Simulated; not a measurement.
**Quasiparticle gap of Bi2Te2Se (layers cut from the bulk crystal)**

How far does one-shot GW move the PBE gap of Bi2Te2Se (layers cut from the bulk crystal)?

Method: PBE, then G0W0 on it, plane waves, PAW.

## Step 1: The structure

The cell holds 5 atoms: 2 Te, 2 Bi and 1 Se. Cell: a = 4.271 Å, b = 4.271 Å, c = 37.700 Å, α = 90.0°, β = 90.0°, γ = 120.0°. It derives from Bi2Te2Se. Vacuum lies along c.

The structure was relaxed with PBE-D3(BJ). The runs that relaxed it are not among those shown. Spin-orbit coupling is left out unless a step names it. The Coulomb interaction is cut off across the vacuum.

## Step 2: Bands along the symmetry lines

Levels along a band path and on the mesh show where this functional puts the band edges.

This step: DFT, PBE, plane waves, PAW; PAW set soft_1.

Contents of input.yaml:

```yaml
crystal:
  lattice:
    - [4.2708681807, 0.0, 0.0]
    - [-2.1354340904, 3.6986803407, 0.0]
    - [0.0, 0.0, 37.7]
  atoms:
    - { symbol: Te, position: [0.2195947973, 0.4391895927, 0.4036221036] }
    - { symbol: Bi, position: [0.5529281307, 0.1058562593, 0.4509186081] }
    - { symbol: Se, position: [0.886261464, 0.772522926, 0.5] }
    - { symbol: Bi, position: [0.2195947973, 0.4391895927, 0.5490813919] }
    - { symbol: Te, position: [0.5529281307, 0.1058562593, 0.5963778964] }
  periodic: [true, true, false]
kpoints:
  mp_grid: { grid: [6, 6, 1] }
  band_path:
    path:
      - [0, 0, 0]
      - [0.5, 0, 0]
      - [0.3333333333333, 0.3333333333333, 0]
      - [0, 0, 0]
    npoints: 10
hamiltonian:
  xc: pbe
  pseudopotentials: { kind: paw, paw: { folder: soft_1 } }
scf:
  occupations: { method: fermi_dirac, width: 0.02 }
  n_extra_bands: 5
output:
  eigenvalues: true
  write_density: true
  write_potential: true
  elf: true
  volumetric_format: npy
```

The run is started by

```console
$ dft run input.yaml --threads 4 --pin off --max-ram 17510MiB --backend cpu --events-out ev --progress --plain --runs-dir out
```

Numbers of over 12 decimals in the logs are rounded to 6 here.

The program printed:

```text
scf.n_extra_bands = 5 over 39 filled bands (N_el = 78.0): the run solves 44 bands
Engine: dft, x86_64-unknown-linux-gnu
Pseudopotentials: kind: paw
Pseudopotential: Te, paw, valence charge 16, recommended cutoff 420 eV (normal), soft_1/Te.paw
Pseudopotential: Bi, paw, valence charge 15, recommended cutoff 420 eV (normal), soft_1/Bi.paw
Pseudopotential: Se, paw, valence charge 16, recommended cutoff 420 eV (normal), soft_1/Se.paw
Functional definition: PBE
  parameter kappa = 0.804
  parameter beta = 0.066725
  exchange = pbe_x(kappa = kappa, mu = beta*pi^2/3)
  correlation = pbe_c(beta = beta)
Crystal: 5 atoms, lattice volume = 595.531 Å³
Basis set: ecut = 420 eV, 11639 PW (Γ)
Bands: 44, of which v1, the nominal top of the filled ones, is band 39 counted from 1 (38 counted from 0)
Symmetry: 12 space group operations
Space group: P-3m1 (ITA 164), of the structure as read, at distance tolerance 8.4e-5 Å
k-points: 7 of 36
Non-local potential: Te, projectors of the file, l = 0: 2, l = 1: 2, l = 2: 2, l = 3: 1
Non-local potential: Bi, projectors of the file, l = 0: 2, l = 1: 2, l = 2: 2, l = 3: 1
Non-local potential: Se, projectors of the file, l = 0: 2, l = 1: 2, l = 2: 3, l = 3: 1
PAW form: soft (Blöchl's): semilocal exchange-correlation on the pseudo side does not see the compensation charge
PAW one-centre angular grid: Te, 590 points (default); XC on 64 Gauss nodes
PAW one-centre angular grid: Bi, 590 points (default); XC on 64 Gauss nodes
PAW one-centre angular grid: Se, 590 points (default); XC on 64 Gauss nodes
Initial density: superposition of atomic densities (neutral atoms: chi_scale 0, normalization atom)
Initial wavefunctions: pseudopotential atomic-orbital guess
Functional: x = pbe(κ = 0.804, μ = 0.219515), c = pbe(β = 0.066725)
iter 1 solved again at ethr=2.54e-3 eV; its pass at ethr=3.10e-3 eV (dr2=1.98e0 eV) is discarded
SCF iter   1: F=—  HF=-44229.615862 eV  |F-HF|=—  |Δ(HF+E_count)|=         —  Δρ=1.22e-2  dr2=1.99e0  ethr=2.54e-3  ⟨swp⟩=1.0  Hψ=2130  notcnv=0
preconditioner: auto → Resta (q_TF=auto, 1.944 Å⁻¹)  ε∞=2.0  [insulator: Δε(μ)=1.370 eV  Ē_g=7.957 eV  σ=0.020 eV  W_gap=1.00  n_scr=88 (ndim 8)  ℏωp=8.1 eV  f_vac=0.704  D(μ)=0.00/eV (n_scr^D=0)  ε∞_Penn≈2.0  vacuum switching on, ρ_ref=4.6e-3 e/Å³]
SCF iter   2: F=—  HF=-44229.188842 eV  |F-HF|=—  |Δ(HF+E_count)|=   4.27e-1  Δρ=4.75e-3  dr2=5.32e-1  ethr=2.54e-3  ⟨swp⟩=4.0  Hψ=564  notcnv=0
SCF iter   3: F=—  HF=-44229.204319 eV  |F-HF|=—  |Δ(HF+E_count)|=   1.55e-2  Δρ=4.17e-3  dr2=7.00e-1  ethr=6.82e-4  ⟨swp⟩=4.0  Hψ=546  notcnv=0  defer=6
SCF iter   4: F=—  HF=-44229.138175 eV  |F-HF|=—  |Δ(HF+E_count)|=   6.61e-2  Δρ=1.97e-3  dr2=2.84e-2  ethr=6.82e-4  ⟨swp⟩=3.4  Hψ=459  notcnv=0  defer=6
SCF iter   5: F=—  HF=-44229.138863 eV  |F-HF|=—  |Δ(HF+E_count)|=   6.88e-4  Δρ=4.60e-4  dr2=9.67e-4  ethr=3.65e-5  ⟨swp⟩=3.3  Hψ=539  notcnv=0  defer=6
SCF iter   6: F=—  HF=-44229.139225 eV  |F-HF|=—  |Δ(HF+E_count)|=   3.63e-4  Δρ=1.06e-4  dr2=5.41e-5  ethr=1.24e-6  ⟨swp⟩=3.6  Hψ=654  notcnv=0  defer=6
SCF iter   7: F=—  HF=-44229.139114 eV  |F-HF|=—  |Δ(HF+E_count)|=   1.12e-4  Δρ=2.64e-5  dr2=4.21e-6  ethr=6.94e-8  ⟨swp⟩=3.1  Hψ=637  notcnv=0  defer=6
SCF iter   8: F=—  HF=-44229.139118 eV  |F-HF|=—  |Δ(HF+E_count)|=   4.54e-6  Δρ=5.69e-6  dr2=3.63e-7  ethr=5.40e-9  ⟨swp⟩=2.6  Hψ=466  notcnv=0  defer=6
SCF iter   9: F=-44229.139119 eV  HF=-44229.139119 eV  |F-HF|=1.99e-8  |Δ(HF+E_count)|=   3.19e-7  Δρ=1.76e-6  dr2=1.57e-8  ethr=1.28e-10  ⟨swp⟩=12.6  Hψ=1053  notcnv=0
SCF 1 converged in 9 iterations: F = -44229.139119 eV  dr2 = 1.57e-8
  greatest PAW one-centre occupation: 1.000 electrons in one spin orbital (limit 2), on the Se atom at site 2 (counted from 0), in its partial waves of l = 2
NSCF: frozen V_eff on 31 k-points
WARN: The output density's exchange-correlation potential varies sharply where the density is thin. Do not read a vacuum level from v_tot or v_xc, or from such a field of the output density. On a cell that repeats whose density bears no net charge and no dipole along the vacuum's axis use v_es (v_loc + v_h of the components); under efield.dipole_correction with no amplitude use v_es + v_field, which holds any externa [...]
SCF converged after 9 iterations
Free energy (F): -44229.139119 eV
Harris-Foulkes:  -44229.139119 eV  (|F-HF|=1.99e-8)
Internal energy: -44229.139119 eV  (E = F + TS)
E sigma→0 (E₀):  -44229.139119 eV
Fermi energy:    -4.981708 eV
--- Per-component energies (eV) ---
  E_band       = -2199.138587
  E_kinetic    = 958.540488
  E_local      = -231076.784401  (includes V_loc(G=0)·N_el)
  E_nonlocal   = 594.693406
  E_hartree    = 114722.488861
  E_xc         = -634.123429
  E_vxc        = -556.934485  (∫ρ·V_xc dr)
  E_paw        = -32795.313475  (= ΣΔE_a)
  E_vpaw       = -1563.636202  (= ΣTr[D̂ρ^β])
  E_aug_tail   = 0.000234  (compensation charges beyond the density's cutoff)
  E_ewald      = 104001.359198
  E_smearing   = -0.000000  (= −TS)
  E_closure    = -0.000000  (closes the sum)
  Σ components = -44229.139119   (vs F -44229.139119, Δ=0.00e0)
--- Band table (eV; the first three rows and the last of 7) ---
  k-point 0: bands = [... 35 lower, -6.0002, -5.7777, -5.7054, -5.7054, -4.4444, -3.5959, -3.5959, -2.8684, ... 1 higher]
  k-point 1: bands = [... 35 lower, -6.3461, -5.7884, -5.7660, -5.5552, -3.8540, -3.2190, -3.0781, -2.5325, ... 1 higher]
  k-point 2: bands = [... 35 lower, -6.9197, -6.4444, -5.9502, -5.7795, -3.8012, -2.9133, -2.7309, -2.0770, ... 1 higher]
  k-point 6: bands = [... 35 lower, -7.6010, -6.6950, -5.8539, -5.8539, -3.5076, -2.4497, -2.4497, -1.6098, ... 1 higher]
```

Wall time 5.7 s (4 threads of Intel Xeon 6975P-C (Granite Rapids), shared host); peak memory 1.1 GiB.

Reading the cycles: dr2 is the Hartree energy of the density residual (eV), the measure of convergence; HF is the Harris–Foulkes estimate of the energy, which meets the free energy F at convergence.

Numbers from this step:

| Item | Value |
| --- | --- |
| filled bands | 39 |
| gap | 0.9327 eV |
| valence top at | k = (0.067, 0.067, 0.000) |
| conduction bottom at | Γ |
| least direct gap | 1.250 eV |
| cell height | 37.7 Å |
| thickness between outer atoms | 7.267 Å |
| ionisation potential (top face) | 5.377 eV |
| electron affinity (top face) | 4.444 eV |

Over mesh and path the gap is 0.933 eV, from k = (0.067, 0.067, 0.000) to k = Γ. The least direct gap found is 1.250 eV, at k = (0.050, 0.000, 0.000). On the 6×6×1 mesh alone the same run gives 1.111 eV, so that mesh misses an edge of PBE: 1.111 − 0.933 = +0.178 eV. The program's warnings for this run: xc potential rough in thin density.

The electronic bands at the labelled points (eV, zero at the top of the highest nominally filled band):

```tsv
point	band 36	band 37	band 38	band 39	band 40	band 41	band 42	band 43
Γ	-0.62	-0.40	-0.33	-0.33	0.93	1.78	1.78	2.51
halfway	-1.28	-1.03	-0.47	-0.11	1.46	2.37	2.79	3.07
M	-1.78	-1.08	-0.70	-0.67	1.66	2.40	2.47	3.40
halfway	-2.03	-1.05	-0.81	-0.35	2.18	2.23	2.73	3.67
K	-2.22	-1.32	-0.48	-0.48	1.87	2.93	2.93	3.77
halfway	-1.41	-0.85	-0.34	-0.27	2.05	2.19	2.55	3.23
Γ	-0.62	-0.40	-0.33	-0.33	0.93	1.78	1.78	2.51
```

ELF in the ca plane at fractional y = 0.106, with atoms of Bi and Te within 0.2 Å of it. It is the smooth field of the valence electrons, not physical close to the nuclei.

Ten even steps from '0' (0.00) to '9' (0.79), each cell a mean:
```
00000000013578887642212577633333345554310000
00000000001356666444433344421234677888863100
00000000000112333445554322110125765568986310
00000000000000113442245420000136642136997520
00000000000000013432225520000146530015898521
00000000000000113442135420000136631026998521
00000000000012223444455311100136764457997410
00000000001235555444543233311224677789874200
00000000012567777543222466532333456776431000
00000000024688877642113688643343322211000000
00000000024788877642113688743343321110000000
```
Columns run along c (16.0 Å, from fractional 0.26 to 0.69 of the cell), rows up along a (4.3 Å). Atoms in or near the plane, at fractional coordinates: Bi at (0.45, 0.55), Te at (0.60, 0.55).

Electrostatic potential energy in the ca plane at fractional y = 0.106, with atoms of Bi and Te within 0.2 Å of it. With pseudopotentials it is smooth inside the atoms' cores, unlike the true potential.

Ten even steps from '0' (-41 eV) to '9' (0 eV), each cell a mean:
```
99999999999999888999999999998888899999999999
99999999999999999887778999999888888789999999
99999999999999998741136899999999852137899999
99999999999999998500003799999998613523899999
99999999999999998300001689999998519961799999
99999999999999998400002789999998506842799999
99999999999999998620015899999999731115899999
99999999999999999876568999999988886678999999
99999999999999888888889999998888899999999999
99999999999998888899999998888777899999999999
99999999999998878899999988888777899999999999
```
Columns run along c (16.0 Å, from fractional 0.26 to 0.69 of the cell; values clipped at the 3rd and 97th percentile), rows up along a (4.3 Å). Atoms in or near the plane, at fractional coordinates: Bi at (0.45, 0.55), Te at (0.60, 0.55).

## Step 3: One-shot GW

G0W0 replaces the xc potential by a self-energy built once from the orbitals of the start. Levels are corrected in the window of bands that the input names, at points of the mesh.

This step: G0W0 on PBE, plane waves, PAW; PAW set soft_1.

input.yaml, the sections that differ from step 2:

```yaml
kpoints:
  mp_grid: { grid: [6, 6, 1] }
scf:
  occupations: { method: fixed }
  convergence: { dr2_threshold: 1.0e-10 }
gw:
  n_empty_bands: 708
  ecut_chi: 65.0
  qp_bands: [v2, c2]
  qp_kpoints: band_edges
  screening: { model: contour_deformation }
# crystal, hamiltonian: as in step 2
# output: removed
```

The program printed:

```text
[...]
Crystal: 5 atoms, lattice volume = 595.531 Å³
Basis set: ecut = 420 eV, 11639 PW (Γ)
Bands: 47, of which v1, the nominal top of the filled ones, is band 39 counted from 1 (38 counted from 0)
Symmetry: 12 space group operations
[...]
k-points: 7 of 36
[...]
SCF iter  11: F=-44229.139119 eV  HF=-44229.139119 eV  |F-HF|=5.82e-11  |Δ(HF+E_count)|=   1.03e-9  Δρ=1.09e-7  dr2=8.48e-11  ethr=1.00e-12  ⟨swp⟩=26.3  Hψ=2221  notcnv=0
SCF 1 converged in 11 iterations: F = -44229.139119 eV  dr2 = 8.48e-11
[...]
NSCF: frozen V_eff on 7 k-points
G₀W₀ screening: q 1/7
[... further progress lines ...]
SCF converged after 11 iterations
Free energy (F): -44229.139119 eV
[...]
Internal energy: -44229.139119 eV  (E = F + TS)
E sigma→0 (E₀):  -44229.139119 eV
Fermi energy:    -5.555144 eV
[...]
--- Band table (eV; the first three rows and the last of 7) ---
  k-point 0: bands = [... 35 lower, -6.0002, -5.7776, -5.7054, -5.7054, -4.4444, -3.5959, -3.5959, -2.8684, ... 4 higher]
  k-point 1: bands = [... 35 lower, -6.3460, -5.7884, -5.7660, -5.5551, -3.8540, -3.2190, -3.0781, -2.5325, ... 4 higher]
  k-point 2: bands = [... 35 lower, -6.9197, -6.4444, -5.9502, -5.7794, -3.8012, -2.9133, -2.7309, -2.0770, ... 4 higher]
  k-point 6: bands = [... 35 lower, -7.6010, -6.6949, -5.8539, -5.8539, -3.5076, -2.4497, -2.4497, -1.6097, ... 4 higher]
--- G₀W₀: contour deformation, 7 samples at zero and on the imaginary axis and 2 off it, 36 q-points, 708 empty bands' worth ---
  eigenvalues of the whole cell's RPA ε∞ on this k-mesh (on a slab, of 1 + 4πα/V) = 1.2489, 6.7679, 6.7679; static W/v taken at q = 0 is 0.325218
  bands read: the sum over 747 bands ends inside a degenerate multiplet in 1 slot, whose members it reads at an even weight; the widest, k=0: bands 747 to 748 (counted from 1) at 1/2 each
  gw.qp_kpoints: band_edges: 7 of 7 stored k-points solved, in 1 pass; an edge of the gap read off the rows below is read off those points alone
    ik  band        ε_KS         Σx   Σc(E_QP)       V_xc       Z   E_QP_lin       E_QP  E_QP is
     0    38     -5.7054   -15.6799     1.2599   -14.1391  0.7113    -5.9891    -5.9863  root
     0    39     -5.7054   -15.6799     1.2599   -14.1391  0.7113    -5.9891    -5.9863  root
     0    40     -4.4444    -9.5207    -2.8460   -12.5942  0.7465    -4.2155    -4.2169  root
     0    41     -3.5959   -10.2208    -2.7967   -13.2671  0.7320    -3.3443    -3.3462  root
     1    38     -5.7660   -15.8656     1.3854   -14.2059  0.7095    -6.0430    -6.0403  root
     1    39     -5.5551   -15.5719     1.0980   -14.2501  0.7165    -5.7806    -5.7790  root
     1    40     -3.8540    -9.8135    -2.8648   -12.9212  0.7378    -3.6092    -3.6110  root
     1    41     -3.2190   -10.3989    -2.9327   -13.6101  0.7276    -2.9380    -2.9406  root
     2    38     -5.9502   -15.8929     1.5209   -14.0885  0.7062    -6.2367    -6.2336  root
     2    39     -5.7794   -14.9713     0.9798   -13.7625  0.7158    -6.0103    -6.0085  root
     2    40     -3.8012    -9.5595    -2.8596   -12.6406  0.7384    -3.5783    -3.5798  root
     2    41     -2.9133   -10.2747    -3.0750   -13.6389  0.7226    -2.6209    -2.6241  root
     3    38     -6.0810   -15.1348     1.2766   -13.5855  0.7082    -6.3565    -6.3536  root
     3    39     -6.0520   -15.8813     1.5773   -14.0134  0.7045    -6.3459    -6.3425  root
     3    40     -3.7143    -9.3136    -2.9679   -12.5009  0.7376    -3.4934    -3.4949  root
     3    41     -2.9737    -9.0220    -3.1086   -12.3548  0.7285    -2.7477    -2.7495  root
     4    38     -5.7162   -15.3009     1.0673   -14.0073  0.7149    -5.9443    -5.9425  root
     4    39     -5.6455   -15.6329     1.1363   -14.2608  0.7144    -5.8832    -5.8813  root
     4    40     -3.3245   -10.0413    -3.0209   -13.3437  0.7317    -3.0405    -3.0430  root
     4    41     -3.1855    -9.9717    -2.9725   -13.2062  0.7298    -2.9212    -2.9236  root
     5    38     -6.1281   -15.6159     1.5625   -13.7652  0.7033    -6.4197    -6.4163  root
     5    39     -5.6772   -15.5755     1.1476   -14.1989  0.7144    -5.9081    -5.9063  root
     5    40     -3.3431    -9.3866    -3.0057   -12.6305  0.7329    -3.1032    -3.1050  root
     5    41     -3.0142    -9.7430    -3.1486   -13.1623  0.7258    -2.7408    -2.7435  root
     6    38     -5.8539   -15.5758     1.3379   -13.9827  0.7101    -6.1114    -6.1090  root
     6    39     -5.8539   -15.5758     1.3379   -13.9827  0.7101    -6.1114    -6.1090  root
     6    40     -3.5076    -9.1974    -2.9800   -12.4044  0.7332    -3.2789    -3.2806  root
     6    41     -2.4497    -9.8229    -3.3678   -13.4941  0.7154    -2.1426    -2.1463  root
```

Wall time 5.5 min (4 threads); peak memory 6.8 GiB; 21 min of CPU time.

Numbers from this step:

```
bands summed                                    : 747
plane waves in the screening matrix             : 703
q-points in the mesh                            : 36
G0W0 gap over the corrected points              : 1.562 eV
k of the valence top                            : 0, 0.1667, 0
k of the conduction bottom                      : 0, 0, 0
starting gap on the mesh                        : 1.111 eV
Z at the valence top                            : 0.7165
Z at the conduction bottom                      : 0.7465
least direct G0W0 gap over the corrected points : 1.769 eV
```

Over all 7 irreducible mesh points the G0W0 gap is 1.562 eV, from k = (0.000, 0.167, 0.000) to k = Γ. The PBE gap of this run on the mesh is 1.111 eV. The two states that bound the G0W0 gap lie that far apart at the start, so the correction of the gap is 1.562 − 1.111 = +0.451 eV.

Labels follow the order of the start: v1 is the top filled band, c1 the lowest empty one; levels that stay degenerate share a row, the window can cut a multiplet, doubted levels are not marked in this list, bands outside the window were not corrected, and the list may be a part of the corrected levels. The levels before and after the correction (eV, zero at the valence-band top of each column):

```tsv
	conduction bottom	valence top
Kohn-Sham	1.11	0.00
G0W0	1.56	0.00
```

```tsv
	level	occupation	energy (eV)
Kohn-Sham	Γ v2-v1	2	-0.150
Kohn-Sham	Γ c1	0	1.111
Kohn-Sham	Γ c2	0	1.959
Kohn-Sham	(0 0.167 0) v2	2	-0.211
Kohn-Sham	(0 0.167 0) v1	2	0.000
Kohn-Sham	(0 0.167 0) c1	0	1.701
Kohn-Sham	(0 0.167 0) c2	0	2.336
G0W0	Γ v2-v1	2	-0.207
G0W0	Γ c1	0	1.562
G0W0	Γ c2	0	2.433
G0W0	(0 0.167 0) v2	2	-0.261
G0W0	(0 0.167 0) v1	2	0.000
G0W0	(0 0.167 0) c1	0	2.168
G0W0	(0 0.167 0) c2	0	2.838
```

The parts of the quasiparticle energy for the two states that bound the G0W0 gap, in eV on the run's own scale (QP = start + Σx + Σc − Vxc, with Σc at the quasiparticle energy):

```tsv
edge	k	band	start	Σx	Σc	Vxc	Z	QP
valence top	(0.000, 0.167, 0.000)	39	−5.555	−15.572	1.098	−14.250	0.717	−5.779
conduction bottom	Γ	40	−4.444	−9.521	−2.846	−12.594	0.747	−4.217
```

(Continued in part 2 of 2.)

[Paths, hosts, dates, memory and timing lines, banners, echoed tables and standing remarks are left out of the program output.]

[Logs are printed without paths, hosts, clocks, repeated set-up lines and the standing remarks that a program may print on its own settings, such as how far it seeks lower states.]

[Runs of the session that timed out or met a known fault of the program may be left out.]

[Cells called generated may have been cut or substituted from an entry of the Crystallography Open Database or the Materials Project.]

[Hosts, paths, dates, database ids (printed as entryN), source tags and the programs' standing remarks are cut or masked in the printed files.]
